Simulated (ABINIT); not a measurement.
# BN (P6_3/mmc): G0W0 in ABINIT against the wavefunction cutoff in GW, part 2 of 2

Aim: move the wavefunction cutoff in GW of a G0W0 run on BN (P6_3/mmc) over a wide range.

ABINIT 10.8.3; PBE and many-body steps on it, plane waves. Known limits of the many-body steps: not at the basis limit; coarse k mesh.

So far. Step 2 (Screening, 3×3×2 mesh, 22 bands, screening to 106.1 eV): Local fields lower ε∞ by 5 %. On a Γ-centred mesh this coarse the value itself is usually too large, while a short band sum pulls it down. Step 5 (18 Ha): The gap on the mesh goes from 4.69 eV to 5.97 eV, a correction of +1.29 eV.

The database entry behind the starting cell differs from later determinations by our own check (about 0.3 % short, minor phase), so it need not match the best structure at ambient conditions.

## Step 6: Screening, 3×3×2 mesh, 22 bands, screening to 106.1 eV

This step: RPA screening on PBE, plane waves, norm-conserving pseudopotentials.

File run.abi:

```
acell 3*1.0 Angstrom
rprim 
  2.498240000029 -0.000000000007 0.000000000000
  -1.249120000009 2.163539304779 0.000000000000
  0.000000000000 0.000000000000 6.635700000000
ntypat 2
znucl 5 7
natom 4
typat 1 1 2 2
xred 
  0.333333333333 0.666666666667 0.250000000000
  0.666666666667 0.333333333333 0.750000000000
  0.333333333333 0.666666666667 0.750000000000
  0.666666666667 0.333333333333 0.250000000000
pp_dirpath "pseudos"
pseudos "B.upf, N.upf"
ecut 36
ngkpt 3 3 2
nshiftk 1
shiftk 0 0 0
kptopt 1
chksymbreak 0
istwfk *1
occopt 1
irdwfk 1
optdriver 3
nband 22
ecuteps 3.9
inclvkb 2
awtr 1
symchi 1
ecutwfn 27
indata_prefix "in"
outdata_prefix "out"
tmpdata_prefix "tmp"
```

Run with:

```bash
$ OMP_NUM_THREADS=1 mpirun -n 4 abinit run.abi > log
```

The log of the run:

```text
.Version 10.8.3 of ABINIT. v10.8.2 released Aug 2026.

 Symmetries : space group P6_3/m m c (#194); Bravais hP (primitive hexag.)
[... echo of the input left out ...]
== DATASET  1 ==================================================================
-   mpi_nproc: 4, omp_nthreads: 1 (-1 if OMP is not activated)

--- !DatasetInfo
iteration_state: {dtset: 1, }
dimensions: {natom: 4, nkpt: 6, mband: 22, nsppol: 1, nspinor: 1, nspden: 1, mpw: 1685, }
cutoff_energies: {ecut:  27.0, pawecutdg:  -1.0, }
[...]
--------------------------------------------------------------------------------
[... chi0 elements left out ...]
 For q-point:  0.000010 0.000020 0.000030
  dielectric constant =   4.7557
  dielectric constant without local fields =   5.0291

  Average fulfillment of the sum rule on Im[epsilon] for q-point    1 :     37.44  [%]
[... wings left out ...]
  q-point number  2        q = ( 0.333333, 0.000000, 0.000000) [r.l.u.]
--------------------------------------------------------------------------------
[... chi0 elements left out ...]
  Average fulfillment of the sum rule on Im[epsilon] for q-point    2 :     44.61  [%]

 [... 4 further q-points ...]
```

Run time: 2.1 s. Hardware: 4 MPI ranks of Arm Neoverse V2, shared host; peak memory 0.09 GiB; 8.1 s of CPU time.

This step gave:

| Property | Result |
| --- | --- |
| ε∞ with local fields, on this mesh, along the program's q direction | 4.756 |
| the same without local fields | 5.029 |
| plasma frequency | 24.80 eV |
| plane waves in the screening matrix | 83 |

## Step 7: 27 Ha

This step: G0W0 on PBE, plane waves, norm-conserving pseudopotentials.

run.abi: that of step 6 with these lines changed.

```diff
@@ -25,8 +25,17 @@
 irdwfk 1
-optdriver 3
+optdriver 4
 nband 22
+gwcalctyp 0
+ecutsigx 27
+symsigma 1
+nkptgw 2
+kptgw 
+  0.3333333333 0.3333333333 0.5000000000
+  0.0000000000 0.0000000000 0.0000000000
+bdgw 
+  7 10
+  7 10
 ecuteps 3.9
-inclvkb 2
-awtr 1
-symchi 1
+irdscr 1
+ppmodel 1
 ecutwfn 27
```

The log of the run:

```text
.Version 10.8.3 of ABINIT. v10.8.2 released Aug 2026.

 Symmetries : space group P6_3/m m c (#194); Bravais hP (primitive hexag.)
[... echo of the input left out ...]
== DATASET  1 ==================================================================
-   mpi_nproc: 4, omp_nthreads: 1 (-1 if OMP is not activated)

--- !DatasetInfo
iteration_state: {dtset: 1, }
dimensions: {natom: 4, nkpt: 6, mband: 22, nsppol: 1, nspinor: 1, nspden: 1, mpw: 1685, }
cutoff_energies: {ecut:  27.0, pawecutdg:  -1.0, }
[...]
Band     E0 <VxcDFT>   SigX SigC(E0)      Z dSigC/dE  Sig(E)    E-E0       E
[...]
9   8.146  -8.632  -4.489  -2.893   0.868  -0.152  -7.547   1.085   9.231
       10  13.178 -13.719  -7.118  -3.492   0.817  -0.224 -11.180   2.539  15.717

== END DATASET(S) ==============================================================
================================================================================

 -outvars: echo values of variables after computation  --------
           etotal      0.0000000000E+00
            nband          22
             nkpt           6
          spgroup         194
 [... the other variables as echoed above ...]

 Calculation completed.
```

Elapsed: 1.9 s, on 4 MPI ranks; peak memory 0.09 GiB.

Numbers from this step:

* G0W0 gap on the points computed: 6.012 eV
* starting gap on the mesh: 4.686 eV
* k of the valence top: 0.3333, 0.3333, 0.5
* k of the conduction bottom: 0, 0, 0
* least direct G0W0 gap on the computed points: 6.368 eV

Against the run before, the gap moves by +0.039 eV.

## Step 8: Screening, 3×3×2 mesh, 22 bands, screening to 106.1 eV

This step: RPA screening on PBE, plane waves, norm-conserving pseudopotentials.

run.abi: that of step 7 with these lines changed.

```diff
@@ -25,18 +25,8 @@
 irdwfk 1
-optdriver 4
+optdriver 3
 nband 22
-gwcalctyp 0
-ecutsigx 27
-symsigma 1
-nkptgw 2
-kptgw 
-  0.3333333333 0.3333333333 0.5000000000
-  0.0000000000 0.0000000000 0.0000000000
-bdgw 
-  7 10
-  7 10
 ecuteps 3.9
-irdscr 1
-ppmodel 1
-ecutwfn 27
+inclvkb 2
+awtr 1
+symchi 1
 indata_prefix "in"
```

The log of the run:

```text
.Version 10.8.3 of ABINIT. v10.8.2 released Aug 2026.

 Symmetries : space group P6_3/m m c (#194); Bravais hP (primitive hexag.)
[... echo of the input left out ...]
== DATASET  1 ==================================================================
-   mpi_nproc: 4, omp_nthreads: 1 (-1 if OMP is not activated)

--- !DatasetInfo
iteration_state: {dtset: 1, }
dimensions: {natom: 4, nkpt: 6, mband: 22, nsppol: 1, nspinor: 1, nspden: 1, mpw: 2505, }
cutoff_energies: {ecut:  36.0, pawecutdg:  -1.0, }
[...]
--------------------------------------------------------------------------------
[... chi0 elements left out ...]
 For q-point:  0.000010 0.000020 0.000030
  dielectric constant =   4.7532
  dielectric constant without local fields =   5.0264

  Average fulfillment of the sum rule on Im[epsilon] for q-point    1 :     37.44  [%]
[... wings left out ...]
  q-point number  2        q = ( 0.333333, 0.000000, 0.000000) [r.l.u.]
--------------------------------------------------------------------------------
[... chi0 elements left out ...]
  Average fulfillment of the sum rule on Im[epsilon] for q-point    2 :     44.62  [%]

 [... 4 further q-points ...]
```

Elapsed: 2.3 s, on 4 MPI ranks; peak memory 0.09 GiB.

This step gave:

```yaml
eps_infinity_with_local_fields_on_this_mesh_along_the_program_s_q_direction: 4.753
the_same_without_local_fields: 5.026
plasma_frequency: 24.80 eV
plane_waves_in_the_screening_matrix: 83
```

## Step 9: 36 Ha

This step: G0W0 on PBE, plane waves, norm-conserving pseudopotentials.

run.abi: that of step 8 with these lines changed.

```diff
@@ -25,8 +25,17 @@
 irdwfk 1
-optdriver 3
+optdriver 4
 nband 22
+gwcalctyp 0
+ecutsigx 36
+symsigma 1
+nkptgw 2
+kptgw 
+  0.3333333333 0.3333333333 0.5000000000
+  0.0000000000 0.0000000000 0.0000000000
+bdgw 
+  7 10
+  7 10
 ecuteps 3.9
-inclvkb 2
-awtr 1
-symchi 1
+irdscr 1
+ppmodel 1
 indata_prefix "in"
```

The log of the run:

```text
.Version 10.8.3 of ABINIT. v10.8.2 released Aug 2026.

 Symmetries : space group P6_3/m m c (#194); Bravais hP (primitive hexag.)
[... echo of the input left out ...]
== DATASET  1 ==================================================================
-   mpi_nproc: 4, omp_nthreads: 1 (-1 if OMP is not activated)

--- !DatasetInfo
iteration_state: {dtset: 1, }
dimensions: {natom: 4, nkpt: 6, mband: 22, nsppol: 1, nspinor: 1, nspden: 1, mpw: 2505, }
cutoff_energies: {ecut:  36.0, pawecutdg:  -1.0, }
[...]
Band     E0 <VxcDFT>   SigX SigC(E0)      Z dSigC/dE  Sig(E)    E-E0       E
[...]
9   8.146  -8.633  -4.490  -2.893   0.868  -0.152  -7.547   1.085   9.231
       10  13.178 -13.714  -7.123  -3.493   0.817  -0.224 -11.183   2.531  15.709

== END DATASET(S) ==============================================================
================================================================================

 -outvars: echo values of variables after computation  --------
           etotal      0.0000000000E+00
            nband          22
             nkpt           6
          spgroup         194
 [... the other variables as echoed above ...]

 Calculation completed.
```

The job ended after 2.1 s (4 MPI ranks; peak memory 0.1 GiB; 8.2 s of CPU time).

Numbers from this step:

| Item | Value |
| --- | --- |
| G0W0 gap on the points computed | 6.018 eV |
| starting gap on the mesh | 4.686 eV |
| k of the valence top | 0.3333, 0.3333, 0.5 |
| k of the conduction bottom | 0, 0, 0 |
| least direct G0W0 gap on the computed points | 6.371 eV |

Against the run before, the gap moves by +0.006 eV.

## Step 10: The runs together

Times are wall times on 4 MPI ranks of Arm Neoverse V2, shared host, good to a factor of about two. A run's time includes the screening step that it read.

| run | mesh | bands | screening cutoff (eV) | DFT gap (eV) | gap on the mesh (eV) | direct (eV) | ε∞ used | time |
| --- | --- | --- | --- | --- | --- | --- | --- | --- |
| 10.8 Ha | 3×3×2 | 22 | 106.1 | 4.686 | 5.921 | 6.280 | 4.82 | 3.5 s |
| 18 Ha | 3×3×2 | 22 | 106.1 | 4.686 | 5.973 | 6.338 | 4.77 | 3.6 s |
| 27 Ha | 3×3×2 | 22 | 106.1 | 4.686 | 6.012 | 6.368 | 4.76 | 4 s |
| 36 Ha | 3×3×2 | 22 | 106.1 | 4.686 | 6.018 | 6.371 | 4.75 | 4.5 s |

## Step 11: Outcome

```json
{
  "10.8 Ha": "5.921 eV",
  "18 Ha": "5.973 eV",
  "27 Ha": "6.012 eV",
  "36 Ha": "6.018 eV",
  "known limits": "not at the basis limit; coarse k mesh"
}
```

The setting moved: wavefunction cutoff in GW. From 10.8 Ha to 36 Ha the gap moves by +0.10 eV. It holds to 0.03 eV from 27 Ha on. Bands and screening cutoff are coupled, so a series along one setting does not show full convergence. The exchange cutoff follows the wavefunction cutoff here. Bands and cutoff are finite, so the gap is not at the basis limit. The miss can reach some tenths of an eV and take either sign; the mesh is an error of its own. In the G0W0 runs levels were corrected at 2 k points alone, so a gap called «on the mesh» is the least over those, and an edge elsewhere would be missed. The 3×3×2 mesh is coarse for this cell, which bears on the long-range parts of exchange and screening.

[Paths, hosts, dates, memory and timing lines, banners, echoed tables and standing remarks are left out of the program output.]

[Logs are printed without paths, hosts, clocks, repeated set-up lines and the standing remarks that a program may print on its own settings, such as how far it seeks lower states.]

[Runs of the session that timed out or met a known fault of the program may be left out.]

[Hosts, paths, dates, database ids (printed as entryN), source tags and the programs' standing remarks are cut or masked in the printed files.]

[G0W0 gaps are taken among the corrected bands and points alone; a level outside them can change the order at an edge.]

[Where the unnamed code stands beside ABINIT at settings called matched, ABINIT's density can come from a denser mesh and the files from another edition; pairs whose starting gaps differed by over 0.03 eV were left out, so agreement reads better than it is.]
